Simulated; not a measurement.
**Moving the knobs of a GW run on ZnSnN2 (Pna2_1)**

Aim: change settings of a G0W0 run on ZnSnN2 (Pna2_1) and see what moves.

Calculated with an electronic-structure code; G0W0 on PBE, plane waves, PAW; PAW set soft_1.

Report form: the programs' logs are mostly left out.

In doubt: masses and optical values from hybrid runs of this build are listed as unsure (step 3), which bears on the screening that GW takes from such a start.

## Step 1: Set-up

It takes space group Pna2_1 (No. 33, orthorhombic). The conventional cell has a = 5.854 Å, b = 6.737 Å, c = 5.481 Å, α = 90.00°, β = 90.00°, γ = 90.00°. Nearest to Zn lie 4 N at 2.05 to 2.07 Å. Nearest to Sn lie 4 N at 2.06 to 2.08 Å. N has 2 Zn at 2.05 to 2.07 Å and 2 Sn at 2.07 to 2.08 Å nearest. Nearest to N lie 2 Zn at 2.05 Å and 2 Sn at 2.06 to 2.07 Å. Farther neighbours and most contacts between anions are not listed.

Coordinates:

```xyz
16
Lattice="5.8543 0.0000 0.0000 0.0000 6.7375 0.0000 0.0000 0.0000 5.4806" Properties=species:S:1:pos:R:3 pbc="T T T"
Zn    3.4134    5.8949    5.4741
Zn    2.4409    0.8426    2.7338
Zn    5.3680    2.5262    2.7338
Zn    0.4863    4.2113    5.4741
Sn    3.4447    2.5270    5.4766
Sn    2.4096    4.2105    2.7363
Sn    5.3368    5.8957    2.7363
Sn    0.5175    0.8418    5.4766
N     3.4095    2.5223    2.0736
N     2.4448    4.2152    4.8139
N     5.3719    5.8910    4.8139
N     0.4824    0.8464    2.0736
N     3.3938    5.9006    2.0473
N     2.4605    0.8369    4.7876
N     5.3876    2.5318    4.7876
N     0.4667    4.2056    2.0473
```

The cell and positions are those that the Materials Project relaxed with its own functionals (PBE, PBE+U or r2SCAN), kept fixed.

## Step 2: The base run: 2×2×2 mesh, 505 empty bands, screening to 102 eV, PAW set soft_1 files

G0W0 replaces the xc potential by the self-energy, built once from these orbitals. Only a window of levels is corrected, while the sums run over the empty bands that the input names. This step takes PAW set soft_1 files.

input.yaml

```yaml
crystal:
  lattice:
    - [5.8542731, 0.0, 0.0]
    - [0.0, 6.7374542, 0.0]
    - [0.0, 0.0, 5.48058331]
  atoms:
    - { symbol: Zn, position: [0.58306262, 0.87494525, 0.99881237] }
    - { symbol: Zn, position: [0.41693738, 0.12505475, 0.49881237] }
    - { symbol: Zn, position: [0.91693738, 0.37494525, 0.49881237] }
    - { symbol: Zn, position: [0.08306262, 0.62505475, 0.99881237] }
    - { symbol: Sn, position: [0.58840042, 0.37506264, 0.9992746] }
    - { symbol: Sn, position: [0.41159958, 0.62493736, 0.4992746] }
    - { symbol: Sn, position: [0.91159958, 0.87506264, 0.4992746] }
    - { symbol: Sn, position: [0.08840042, 0.12493736, 0.9992746] }
    - { symbol: "N", position: [0.58239595, 0.37436694, 0.37835473] }
    - { symbol: "N", position: [0.41760405, 0.62563306, 0.87835473] }
    - { symbol: "N", position: [0.91760405, 0.87436694, 0.87835473] }
    - { symbol: "N", position: [0.08239595, 0.12563306, 0.37835473] }
    - { symbol: "N", position: [0.57971582, 0.87578583, 0.37355931] }
    - { symbol: "N", position: [0.42028418, 0.12421417, 0.87355931] }
    - { symbol: "N", position: [0.92028418, 0.37578583, 0.87355931] }
    - { symbol: "N", position: [0.07971582, 0.62421417, 0.37355931] }
kpoints:
  mp_grid: { grid: [2, 2, 2] }
hamiltonian:
  xc: pbe
  pseudopotentials: { kind: paw, paw: { folder: soft_1 } }
scf:
  occupations: { method: fixed }
gw:
  n_empty_bands: 505
  ecut_chi: 102
  qp_bands: [v4, c4]
  qp_kpoints: band_edges
  screening: { model: contour_deformation }
```

On the command line:

```
dft run input.yaml --threads 2 --pin off --max-ram 92160MiB --backend cuda --events-out ev --progress --plain --runs-dir out --devices 1 --max-vram 13GiB
```

Run time: 18 s. Hardware: 1 × NVIDIA H100 80GB HBM3 (shared by 6 runs) with 2 threads of AMD EPYC 7R13 (Zen 3), shared host; peak memory 1.9 GiB.

Numbers from this step:

```yaml
bands_summed: 577
rpa_eps_infinity_on_this_mesh_eigenvalues: 547.5, 739.3, 1176
plane_waves_in_the_screening_matrix: 511
q_points_in_the_mesh: 8
g0w0_gap_on_the_mesh: 0.6801 eV
k_of_the_valence_top: 0, 0, 0
k_of_the_conduction_bottom: 0, 0, 0
starting_gap_on_the_mesh: 0.1962 eV
z_at_the_valence_top: 0.7144
z_at_the_conduction_bottom: 0.7471
least_direct_g0w0_gap_on_the_computed_points: 0.6801 eV
```

The gap on the mesh goes from 0.20 eV to 0.68 eV, a correction of +0.48 eV. Between the two edge states, bare exchange in place of the xc potential would open the gap by 7.75 eV, and correlation takes back 7.27 eV.

## Step 3: Variant: starting point

This step: G0W0 on r2SCANh, plane waves, PAW; PAW set soft_1.

input.yaml: that of step 2 with these lines changed.

```diff
@@ -25,3 +25,3 @@
 hamiltonian:
-  xc: pbe
+  xc: r2scanh
   pseudopotentials: { kind: paw, paw: { folder: soft_1 } }
@@ -30,4 +30,4 @@
 gw:
-  n_empty_bands: 505
-  ecut_chi: 102
+  n_empty_bands: 490
+  ecut_chi: 100
   qp_bands: [v4, c4]
```

The job ended after 82 s (1 × NVIDIA H100 80GB HBM3 (shared by 6 runs) with 2 threads; peak memory 2.7 GiB).

The G0W0 gap on the mesh is 1.160 eV.

Against the base:

| setting | base | variant |
| --- | --- | --- |
| start | PBE | r2SCANh |
| empty bands | 505 | 490 |
| screening cutoff (eV) | 102 | 100 |

| quantity | variant | base |
| --- | --- | --- |
| starting gap on the mesh | 1.195 | 0.196 |
| G0W0 gap on the mesh | 1.160 | 0.680 |
| least direct G0W0 gap on the computed points | 1.160 | 0.680 |
| Z at the valence top | 0.730 | 0.714 |
| Z at the conduction bottom | 0.762 | 0.747 |

## Step 4: Variant: guard bands

This step: G0W0 on PBE, plane waves, PAW; PAW set soft_1.

input.yaml: that of step 3 with these lines changed.

```diff
@@ -25,3 +25,3 @@
 hamiltonian:
-  xc: r2scanh
+  xc: pbe
   pseudopotentials: { kind: paw, paw: { folder: soft_1 } }
@@ -30,4 +30,4 @@
 gw:
-  n_empty_bands: 490
-  ecut_chi: 100
+  n_empty_bands: 351
+  ecut_chi: 80
   qp_bands: [v4, c4]
@@ -35 +35,2 @@
   screening: { model: contour_deformation }
+  n_guard_bands: 0
```

It took 22 s on 1 × NVIDIA H100 80GB HBM3 (shared by 6 runs) with 2 threads; peak memory 1.6 GiB.

The G0W0 gap on the mesh is 0.670 eV.

Against the base:

| setting | base | variant |
| --- | --- | --- |
| empty bands | 505 | 351 |
| screening cutoff (eV) | 102 | 80 |
| n guard bands | - | 0 |

| quantity | variant | base |
| --- | --- | --- |
| starting gap on the mesh | 0.196 | 0.196 |
| G0W0 gap on the mesh | 0.670 | 0.680 |
| least direct G0W0 gap on the computed points | 0.670 | 0.680 |
| Z at the valence top | 0.717 | 0.714 |
| Z at the conduction bottom | 0.749 | 0.747 |

## Step 5: Results

```
base           : 0.68 eV, 18 s
starting point : 1.16 eV, 82 s
guard bands    : 0.67 eV, 22 s
```

Starting point: the gap moves by +0.48 eV and the time by a factor of 4.4 (the plane-wave cutoff goes from 420 to 500 eV). The variant differs from the base in start, empty bands and screening cutoff together, so the change can't be laid to one of them. Guard bands: the gap moves by −0.01 eV. The variant differs from the base in empty bands, screening cutoff and n guard bands together, so the change can't be laid to one of them. All runs here use a coarse mesh and modest cutoffs; they test settings and are not final values. The 2×2×2 mesh is coarse for this cell (its supercell is 11 Å along the shortest edge). The RPA ε∞ on it, from the PBE start, is 547.48, 739.34 and 1176.08; such meshes misread the long-range screening, most where the gap is narrow. On this mesh the RPA ε∞ passes 90, more than nearly any semiconductor shows; a coarse mesh does this where one point with a narrow direct gap carries much weight. The screening is then too strong, and the G0W0 gap should not be taken as the material's. A d shell, filled or nearly so, lies near the gap. One-shot GW converges very slowly in bands there, not always from below, and on a semilocal start the gap tends to come out low; starts rich in exact exchange can overshoot instead. The many-body steps are scalar-relativistic: spin-orbit coupling is not in them.

[Paths, hosts, dates, memory and timing lines, banners, echoed tables and standing remarks are left out of the program output.]

[Logs are printed without paths, hosts, clocks, repeated set-up lines and the standing remarks that a program may print on its own settings, such as how far it seeks lower states.]

[Runs of the session that timed out or met a known fault of the program may be left out.]

[Cells called generated may have been cut or substituted from an entry of the Crystallography Open Database or the Materials Project.]

[Hosts, paths, dates, database ids (printed as entryN), source tags and the programs' standing remarks are cut or masked in the printed files.]
